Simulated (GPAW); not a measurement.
# Energy-loss spectra of TiSe2 at finite momentum

What would EELS show for TiSe2 at finite q? The cell comes from an older database entry, whose edges can differ from later determinations, mostly by under a per cent.

Calculated with GPAW 26.7.0; DFT, PBE, plane-wave PAW (GPAW data sets), scalar-relativistic, RPA, finite momentum transfer.

### Step 1. Starting point

Symmetry: P-3m1, No. 164, trigonal system. The conventional cell has a = 3.536 Å, b = 3.536 Å, c = 6.004 Å, α = 90.00°, β = 90.00°, γ = 120.00°. Nearest to Se lie 3 Ti at 2.55 Å. Ti has 6 Se at 2.55 Å nearest. Farther neighbours and most contacts between anions are not listed.

### Step 2. Ground state

First the ground state: is it a metal or has it a gap?

This step: DFT, PBE, plane-wave PAW (GPAW data sets), scalar-relativistic, ground state (GPAW 26.7.0).

File gs.py:

```python
from ase import Atoms
from ase.dft.bandgap import bandgap
from gpaw import GPAW, PW, FermiDirac

atoms = Atoms(['Se', 'Se', 'Ti'],
              cell=[[3.536000000010, 0.000000000000, 0.000000000000],
                    [-1.768000000005, 3.062265827791, 0.000000000000],
                    [0.000000000000, 0.000000000000, 6.004000000000]],
              scaled_positions=[[0.666666666667, 0.333333333333, 0.744800000000],
                                [0.333333333333, 0.666666666667, 0.255200000000],
                                [0.000000000000, 0.000000000000, 0.000000000000]],
              pbc=[True, True, True])
atoms.calc = GPAW(mode=PW(500), xc='PBE', kpts={'size': (7, 7, 4), 'gamma': True},
                  occupations=FermiDirac(0.05), maxiter=150, txt='gs.txt')
print('energy (eV)', atoms.get_potential_energy())
print('Fermi level (eV)', atoms.calc.get_fermi_level())
print('valence electrons', atoms.calc.get_number_of_electrons())
print('gap (eV)', bandgap(atoms.calc, output=None)[0])
print('direct gap (eV)', bandgap(atoms.calc, direct=True, output=None)[0])
atoms.calc.write('gs.gpw')
```

On the command line:

```bash
$ OMP_NUM_THREADS=1 python gs.py
```

Numbers of over 12 decimals in the logs are rounded to 6 here.

What it wrote:

```text
__  _  _
 | _ |_)|_||  |
 |__||  | ||/\| - 26.7.0

Versions:
  Python: 3.12.14
  ASE:    3.29.0
  Numpy:  2.5.5
  Scipy:  1.18.1
  Libxc:  7.0.0

Input parameters:
  mode=PW(ecut=500.0),
  kpts=MonkhorstPack(size=(7, 7, 4), gamma=True),
  maxiter=150,
  occupations=Occupations(name='fermi-dirac', width=0.05, fixmagmom=False),
  xc=XC(name='PBE')

Diagonalizing LCAO Hamiltonian
Converting LCAO to pw mode

            Se
[...]
| band index |      eig [eV] | occ [0-2] |
|          0 |       -51.243 |     2.000 |
|          1 |       -27.477 |     2.000 |
|          2 |       -27.468 |     2.000 |
[...]
|         16 |         9.667 |     0.000 |
|        ... |               |           |
|         18 |        12.189 |     0.000 |

No gap
No difference between direct/indirect transitions

--- standard output ---
energy (eV) -16.963292
Fermi level (eV) 6.361694
valence electrons 24.0
gap (eV) 0.0
direct gap (eV) 0.0
[key lines of the parts left out:]
Converged in 10 steps
Free energy:     -16.967792
dipole moment: (-5.637739, -9.764850, -19.145354)  # |e|*Ang
```

It took 11 s on 1 thread of Arm Neoverse V2, shared host; peak memory 0.16 GiB.

Numbers from this step:

| Property | Result |
| --- | --- |
| energy | -16.96 eV |
| Fermi energy | 6.362 eV |
| electrons | 24 |

There are states at the Fermi level within the smearing, so the occupations stay smeared.

### Step 3. Bands for the response

At the fixed density, many empty bands are solved on the mesh of the response, since the spectrum sums over them.

This step: DFT, PBE, plane-wave PAW (GPAW data sets), scalar-relativistic, bands at fixed density (GPAW 26.7.0).

File nscf.py:

```python
from ase.dft.bandgap import bandgap
from gpaw import GPAW, FermiDirac

calc = GPAW('gs.gpw').fixed_density(kpts={'size': (10, 10, 5), 'gamma': True}, nbands=50, convergence={'bands': 44},
                                    occupations=FermiDirac(0.05), txt='nscf.txt')
print('gap (eV)', bandgap(calc, output=None)[0])
print('direct gap (eV)', bandgap(calc, direct=True, output=None)[0])
print('top band over the Fermi level (eV)', min(calc.get_eigenvalues(kpt=k)[43] for k in range(len(calc.get_ibz_k_points()))) - calc.get_fermi_level())
calc.write('full.gpw', mode='all')
```

On the command line:

```bash
$ OMP_NUM_THREADS=1 python nscf.py
```

What it wrote:

```text
Diagonalizing LCAO Hamiltonian
Converting LCAO to pw mode
convergence criteria:
- Maximum integral of absolute [eigenst]ate change: 4e-08 eV^2 / valence electron
maximum number of iterations: 150

SCF iterations
|iter     |      energy | eigst |  dens |
|iter:   1||             | +3.48 |       |
|iter:   2||             | +2.13 |       |
|iter:   3||             | +1.17 |       |
[...]
|iter:  11||             | -6.33 |       |
|iter:  12||             | -7.13 |       |
|iter:  13||             | -7.70c|       |
SCF steps: 13
  __  _  _
 | _ |_)|_||  |
 |__||  | ||/\| - 26.7.0

Versions:
  Python: 3.12.14
  ASE:    3.29.0
  Numpy:  2.5.5
  Scipy:  1.18.1
  Libxc:  7.0.0

Input parameters:
  mode=PW(ecut=500.0),
  convergence={'bands': 44},
  gpts=array([20, 20, 32]),
  kpts=MonkhorstPack(size=(10, 10, 5), gamma=True),
  maxiter=150,
  nbands=50,
  occupations=Occupations(name='fermi-dirac', width=0.05, fixmagmom=False),
  parallel={},
  xc=XC(name='PBE')

--- standard output ---
gap (eV) 0.0
direct gap (eV) 0.0
top band over the Fermi level (eV) 26.139719
```

The job ended after 72 s (1 thread; peak memory 0.25 GiB).

### Step 4. Loss at finite momentum

At finite momentum transfer the loss function −Im 1/ε shows plasmons and single-particle transitions.

This step: DFT, PBE, plane-wave PAW (GPAW data sets), scalar-relativistic, RPA, finite momentum transfer (GPAW 26.7.0).

File eels.py:

```python
import numpy as np
from gpaw.response.df import DielectricFunction

df = DielectricFunction('full.gpw', frequencies={'type': 'nonlinear', 'domega0': 0.03, 'omega2': 8},
                        ecut=60,
                        eta=0.2,
                        nbands=44,
                        txt='df.txt')
for i, q_c in enumerate([[0.1000000000, 0.0000000000, 0.0000000000], [0.2000000000, 0.0000000000, 0.0000000000], [0.5000000000, 0.0000000000, 0.0000000000]]):
    df.get_eels_spectrum(xc='RPA', q_c=np.array(q_c), filename=f'eels_{i}.csv')
```

On the command line:

```bash
$ OMP_NUM_THREADS=1 python eels.py
```

What it wrote:

```text
Using integrator: PointIntegrator
NonLinearFrequencyDescriptor(from 0.000 to 89.005 eV, 530 points)
Nonperiodic BCs:  [False False False]
Using integrator: PointIntegrator
NonLinearFrequencyDescriptor(from 0.000 to 89.005 eV, 530 points)
Nonperiodic BCs:  [False False False]
Using integrator: PointIntegrator

Calculating chi0 body with:
    Ground state adapter containing:
    Number of spins: 1
    Number of kpoints: 500
    Number of irreducible kpoints: 58
    Number of completely occupied states: 9
    Number of partially occupied states: 15

    Linear response parametrization:
    q_c: [0.1, 0.0, 0.0]
    Number of frequency points: 530
    Planewave cutoff: 60.0
    Number of bands: 44
    Number of planewaves: 68
    Broadening (eta): 0.2

Integrating chi0 body.

Symmetries of q_c:
    Direct symmetries (Uq -> q): 2
    Indirect symmetries (TUq -> q): 0
In total 2 allowed symmetries.

275 groups of equivalent kpoints. 45.000000% reduction.

Integral kind: spectral function
```

It took 57 s on 1 thread; peak memory 0.34 GiB.

This step gave:

```
centre of weight of the strongest loss peak in the window : 20.57 eV
```

The momentum lies along (0.87, 0.50, 0.00); shown as far as the bands summed reach, 26 eV; sum at mesh points, not converged in k. Table of loss function −Im 1/ε(q,E) by energy loss; read off at these points:

```
energy loss (eV)  q = 0.21 Å⁻¹  q = 0.41 Å⁻¹  q = 1.03 Å⁻¹
             0.0             0             0             0
             1.0        0.0243        0.0203       0.00752
             2.0        0.0613        0.0416        0.0220
             3.0        0.0976        0.0894        0.0545
             4.0         0.101         0.102        0.0845
             5.0         0.147         0.150         0.120
             6.0         0.214         0.206         0.158
             7.0         0.417         0.358         0.196
             8.0         0.245         0.288         0.321
             9.0         0.221         0.232         0.215
            10.0         0.300         0.241         0.211
            11.0         0.336         0.307         0.223
            12.0         0.436         0.387         0.278
            13.0         0.553         0.538         0.313
            14.0         0.603         0.557         0.372
            15.0         0.723         0.684         0.460
            16.0         0.987         0.874         0.605
            17.0          1.10          1.09         0.663
            18.0          1.46          1.29         0.720
            19.0          1.99          1.72         0.688
            19.8          2.32          2.04         0.816
            20.0          2.29          2.05         0.882
            20.3          2.24          2.07         0.998
            21.0          2.31          2.02          1.12
            22.0          1.86          1.84          1.28
            23.0          1.47          1.70          1.26
            24.0          1.25          1.34          1.35
            24.5          1.01          1.13          1.50
            25.0         0.879         0.974          1.43
            26.0         0.659         0.755          1.34
```

The loss function −Im 1/ε(q,E) (q = 0.21 Å⁻¹) has its highest peak at 19.8 eV.

### Step 5. Outcome

| Quantity | Value |
| --- | --- |
| centre of weight of the strongest loss peak in the window (loss at finite momentum, q = 0.20 per Å) | 20.6 eV |

**Reading.** At q = 0.21 Å⁻¹ the loss function has distinct maxima near 6.9 eV, 19.8 eV and 21.0 eV. Heights and fine structure depend on the k-mesh and the broadening typed. The window ends at 26 eV, and stronger loss can lie above it. 

[Machine, clock and banner lines and Python warnings are left out of the logs.]

[Logs are printed without paths, hosts, clocks, repeated set-up lines and the standing remarks that a program may print on its own settings, such as how far it seeks lower states.]

[Hosts, paths, dates, database ids (printed as entryN), source tags and the programs' standing remarks are cut or masked in the printed files.]
